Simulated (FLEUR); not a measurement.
# ZnNi: energy against a fixed spin moment

Aim: the energy of ZnNi as a function of its total spin moment.

Calculated with FLEUR MaX-R8.1; PBE; all-electron FLAPW, Dirac cores, scalar-relativistic bands.

Report form: the programs' logs are mostly left out.

The database entry behind the starting cell is an old determination (1936), so it need not match the best structure at ambient conditions.

**1. The structure**

The structure is cubic, space group Pm-3m (No. 221). The conventional cell has a = 2.908 Å, b = 2.908 Å, c = 2.908 Å, α = 90.00°, β = 90.00°, γ = 90.00°. Zn has 8 Ni at 2.52 Å nearest. Nearest to Ni lie 8 Zn at 2.52 Å. Farther neighbours are not listed.

Coordinates:

```
Zn Ni
1.0
     2.90830    0.00000    0.00000
     0.00000    2.90830    0.00000
     0.00000    0.00000    2.90830
Zn Ni
1 1
Direct
  0.50000 0.50000 0.50000
  0.00000 0.00000 0.00000
```

**2. Unconstrained state**

The free run tells which range of moments is worth scanning.

inpgen writes inp.xml from crystal.txt; cutoffs, mixing, functional, smearing and local orbitals are then set in the file. The k list default-1 (kpts.xml, not shown) is a Γ-centred 12×12×12 mesh; where the ranks do not divide the number of points, some are split in two of half the weight.

File inp.xml:

```
<?xml version="1.0" encoding="UTF-8" standalone="no"?>
<fleurInput fleurInputVersion="0.39">
   <comment>
      ZnNi
   </comment>
   <calculationSetup>
      <cutoffs Kmax="3.6" Gmax="10.8" GmaxXC="10.8" numbands="0"/>
      <scfLoop itmax="120" minDistance="0.00002" maxIterBroyd="15" imix="Anderson" alpha="0.05" precondParam="0.0" spinf="2.0" sdNocoIR="T"/>
      <coreElectrons ctail="T" frcor="F" kcrel="0" coretail_lmax="0"/>
      <xcFunctional name="pbe" relativisticCorrections="F"/>
      <magnetism jspins="2"/>
      <soc l_soc="F" theta="0.0" phi="0.0" spav="F"/>
      <expertModes spex="0" secvar="F"/>
      <geometryOptimization l_f="F" forcealpha="1.0" forcemix="BFGS" epsdisp="0.00001" epsforce="0.00001"/>
      <ldaU l_linMix="F" mixParam="0.05" spinf="1.0"/>
   </calculationSetup>
   <cell>
      <bzIntegration valenceElectrons="30.0" mode="hist" fermiSmearingEnergy="0.00183747">
         <kPointListSelection listName="default-1"/>
         <xi:include xmlns:xi="http://www.w3.org/2001/XInclude" href="kpts.xml"> </xi:include>
      </bzIntegration>
      <xi:include xmlns:xi="http://www.w3.org/2001/XInclude" href="sym.xml"> </xi:include>
      <bulkLattice scale="1.0">
         <bravaisMatrix>
            <row-1>    5.4958904881741795     0.0000000000000000     0.0000000000000000</row-1>
            <row-2>    0.0000000000000000     5.4958904881741795     0.0000000000000000</row-2>
            <row-3>    0.0000000000000000     0.0000000000000000     5.4958904881741795</row-3>
         </bravaisMatrix>
      </bulkLattice>
   </cell>
   <atomSpecies>
      <species name="Zinc (Zn)" element="Zn" atomicNumber="30">
         <mtSphere radius="2.32" gridPoints="767" logIncrement="0.016"/>
         <atomicCutoffs lmax="8" lnonsphr="6"/>
         <electronConfig flipSpins="F">
            <coreConfig>(1s1/2) (2s1/2) (2p1/2) (2p3/2) (3s1/2) (3p1/2) (3p3/2)</coreConfig>
            <valenceConfig>(4s1/2) (3d3/2) (3d5/2)</valenceConfig>
         </electronConfig>
         <energyParameters s="4" p="4" d="3" f="4"/>
      </species>
      <species name="Nickel (Ni1.000" element="Ni" atomicNumber="28">
         <mtSphere radius="2.32" gridPoints="767" logIncrement="0.016"/>
         <atomicCutoffs lmax="8" lnonsphr="6"/>
         <electronConfig flipSpins="F">
            <coreConfig>(1s1/2) (2s1/2) (2p1/2) (2p3/2)</coreConfig>
            <valenceConfig>(3s1/2) (3p1/2) (3p3/2) (4s1/2) (3d3/2) (3d5/2)</valenceConfig>
            <stateOccupation state="(3d3/2)" spinUp="1.6" spinDown="1.6"/>
            <stateOccupation state="(3d5/2)" spinUp="2.9" spinDown="1.9"/>
         </electronConfig>
         <energyParameters s="4" p="4" d="3" f="4"/>
         <lo type="SCLO" l="0" n="3" eDeriv="0"/>
         <lo type="SCLO" l="1" n="3" eDeriv="0"/>
      </species>
   </atomSpecies>
   <atomGroups>
      <atomGroup species="Zinc (Zn)">
         <relPos label="                   1">1.000/2.000 1.000/2.000 1.000/2.000</relPos>
         <force calculate="T" relaxXYZ="TTT"/>
      </atomGroup>
      <atomGroup species="Nickel (Ni1.000">
         <relPos label="                   2">.0000000000 .0000000000 .0000000000</relPos>
         <force calculate="T" relaxXYZ="TTT"/>
      </atomGroup>
   </atomGroups>
   <output dos="F" band="F" slice="F">
      <bandDOS minEnergy="-.5*Htr" maxEnergy="0.5*Htr" sigma="0.015" storeEVData="T"/>
      <plotting iplot="0" polar="F">
         <plot TwoD="T" vec1="  1.0  0.0  0.0" vec2="  0.0  1.0  0.0" vec3="  0.0  0.0  1.0" zero="  0.0  0.0  0.0" file="plot"/>
      </plotting>
      <moessbauerParams electricFieldGradient="F" isomerShift="F" coreHyperfine="F" valenceHyperfine="F"/>
   </output>
</fleurInput>
```

File crystal.txt:

```
ZnNi
&input film=F cartesian=F /
2.90830000000  0.00000000000  0.00000000000
0.00000000000  2.90830000000  0.00000000000
0.00000000000  0.00000000000  2.90830000000
1.8897261246
1.0 1.0 1.0

2
30 0.50000000000  0.50000000000  0.50000000000
28 0.00000000000  0.00000000000  0.00000000000 : 1.000

&kpt div1=12 div2=12 div3=12 gamma=T /
```

Run with:

```bash
> OMP_NUM_THREADS=1 inpgen -f crystal.txt > inpgen.log  # inp.xml is then edited as shown
> OMP_NUM_THREADS=1 mpirun -n 4 fleur_MPI > fleur.log
```

The job ended after 15 s (4 MPI ranks of Intel Xeon Platinum 8488C (Sapphire Rapids), shared host; peak memory 0.19 GiB; 60 s of CPU time).

Numbers from this step:

* free energy: -90259.3700 eV
* program's band gap on this mesh (in a metal only a level spacing): 0.009344 eV
* final state: non-magnetic

After 27 cycles the seed has died away: no moment is left.

**3. No spin polarisation**

Changes to inp.xml since step 2:

```diff
@@ -10,3 +10,3 @@
       <xcFunctional name="pbe" relativisticCorrections="F"/>
-      <magnetism jspins="2"/>
+      <magnetism jspins="1"/>
       <soc l_soc="F" theta="0.0" phi="0.0" spav="F"/>
@@ -40,3 +40,3 @@
       </species>
-      <species name="Nickel (Ni1.000" element="Ni" atomicNumber="28">
+      <species name="Nickel (Ni)" element="Ni" atomicNumber="28">
          <mtSphere radius="2.32" gridPoints="767" logIncrement="0.016"/>
@@ -46,4 +46,4 @@
             <valenceConfig>(3s1/2) (3p1/2) (3p3/2) (4s1/2) (3d3/2) (3d5/2)</valenceConfig>
-            <stateOccupation state="(3d3/2)" spinUp="1.6" spinDown="1.6"/>
-            <stateOccupation state="(3d5/2)" spinUp="2.9" spinDown="1.9"/>
+            <stateOccupation state="(3d3/2)" spinUp="1.600000" spinDown="1.600000"/>
+            <stateOccupation state="(3d5/2)" spinUp="2.400000" spinDown="2.400000"/>
          </electronConfig>
@@ -59,3 +59,3 @@
       </atomGroup>
-      <atomGroup species="Nickel (Ni1.000">
+      <atomGroup species="Nickel (Ni)">
          <relPos label="                   2">.0000000000 .0000000000 .0000000000</relPos>
```

Changes to crystal.txt since step 2:

```diff
@@ -10,3 +10,3 @@
 30 0.50000000000  0.50000000000  0.50000000000
-28 0.00000000000  0.00000000000  0.00000000000 : 1.000
+28 0.00000000000  0.00000000000  0.00000000000
```

Elapsed: 7.4 s, on 4 MPI ranks; peak memory 0.21 GiB; 29 s of CPU time.

Numbers from this step:

```
free energy                                                       : -90259.3700 eV
program's band gap on this mesh (in a metal only a level spacing) : 0.009345 eV
final state                                                       : non-magnetic (no spin polarisation)
```

Its energy lies +0.0 meV a cell from the free run's.

**4. Moment fixed at 0.075 μB**

Two Fermi energies hold the total moment; the run starts from the free run's density.

Changes to inp.xml since step 3:

```diff
@@ -10,3 +10,3 @@
       <xcFunctional name="pbe" relativisticCorrections="F"/>
-      <magnetism jspins="1"/>
+      <magnetism jspins="2" fixed_moment="-0.075"/>
       <soc l_soc="F" theta="0.0" phi="0.0" spav="F"/>
@@ -40,3 +40,3 @@
       </species>
-      <species name="Nickel (Ni)" element="Ni" atomicNumber="28">
+      <species name="Nickel (Ni1.000" element="Ni" atomicNumber="28">
          <mtSphere radius="2.32" gridPoints="767" logIncrement="0.016"/>
@@ -46,4 +46,4 @@
             <valenceConfig>(3s1/2) (3p1/2) (3p3/2) (4s1/2) (3d3/2) (3d5/2)</valenceConfig>
-            <stateOccupation state="(3d3/2)" spinUp="1.600000" spinDown="1.600000"/>
-            <stateOccupation state="(3d5/2)" spinUp="2.400000" spinDown="2.400000"/>
+            <stateOccupation state="(3d3/2)" spinUp="1.6" spinDown="1.6"/>
+            <stateOccupation state="(3d5/2)" spinUp="2.9" spinDown="1.9"/>
          </electronConfig>
@@ -59,3 +59,3 @@
       </atomGroup>
-      <atomGroup species="Nickel (Ni)">
+      <atomGroup species="Nickel (Ni1.000">
          <relPos label="                   2">.0000000000 .0000000000 .0000000000</relPos>
```

Run with:

```bash
> OMP_NUM_THREADS=1 mpirun -n 4 fleur_MPI > fleur.log
```

Elapsed: 8 s, on 4 MPI ranks; peak memory 0.2 GiB.

Read from the output:

- magnetization: -0.075 μB

Its energy lies +1.4 meV a cell from the free run's.

**5. Moment fixed at 0.15 μB**

Changes to inp.xml since step 4:

```diff
@@ -10,3 +10,3 @@
       <xcFunctional name="pbe" relativisticCorrections="F"/>
-      <magnetism jspins="2" fixed_moment="-0.075"/>
+      <magnetism jspins="2" fixed_moment="-0.15"/>
       <soc l_soc="F" theta="0.0" phi="0.0" spav="F"/>
```

Wall time 9.1 s (4 MPI ranks); peak memory 0.23 GiB; 35 s of CPU time.

This step gave:

- magnetization: -0.15 μB

Its energy lies +5.1 meV a cell from the free run's.

**6. Moment fixed at 0.225 μB**

Changes to inp.xml since step 5:

```diff
@@ -10,3 +10,3 @@
       <xcFunctional name="pbe" relativisticCorrections="F"/>
-      <magnetism jspins="2" fixed_moment="-0.15"/>
+      <magnetism jspins="2" fixed_moment="-0.225"/>
       <soc l_soc="F" theta="0.0" phi="0.0" spav="F"/>
```

Run time: 8.9 s. Hardware: 4 MPI ranks; peak memory 0.2 GiB.

Numbers from this step:

```
magnetization : -0.225 μB
```

Its energy lies +11.2 meV a cell from the free run's.

**7. E(M)**

The other moments were run in the same way.

Energy over the lowest against total spin moment:

```csv
total spin moment (μB a cell),energy over the lowest (meV a cell)
0.000,9.1e-4
0.000,0
0.075,1.36
0.150,5.10
0.225,11.2
0.300,21.0
0.375,35.7
0.450,55.6
0.525,79.9
0.600,109
```

The moment, largest sphere moment by total spin moment:

```csv
total spin moment (μB a cell),"moment, largest sphere moment (μB)"
0.000,0
0.000,0
0.075,0.0746
0.150,0.148
0.225,0.218
0.300,0.281
0.375,0.343
0.450,0.407
0.525,0.470
0.600,0.532
```

**8. Results**

```json
{
 "moment of the free run": "4.0e-7 μB a cell",
 "moment of the lowest point": "4.0e-7 μB a cell",
 "energy of the spinless run": "9.1e-4 meV a cell over the lowest"
}
```

In words: The curve is lowest at zero moment. The free run fell to the same state without moments. Opposed orders, which also have no total moment, were not run.

[Logs and program files are shortened in this print: banners, set-up blocks, solver, clock and traceback lines can be left out without a mark of their own.]

[Logs are printed without paths, hosts, clocks, repeated set-up lines and the standing remarks that a program may print on its own settings, such as how far it seeks lower states.]

[Hosts, paths, dates, database ids (printed as entryN), source tags and the programs' standing remarks are cut or masked in the printed files.]

[Where a cell is said to come from a database of computed structures, the database is the Materials Project.]
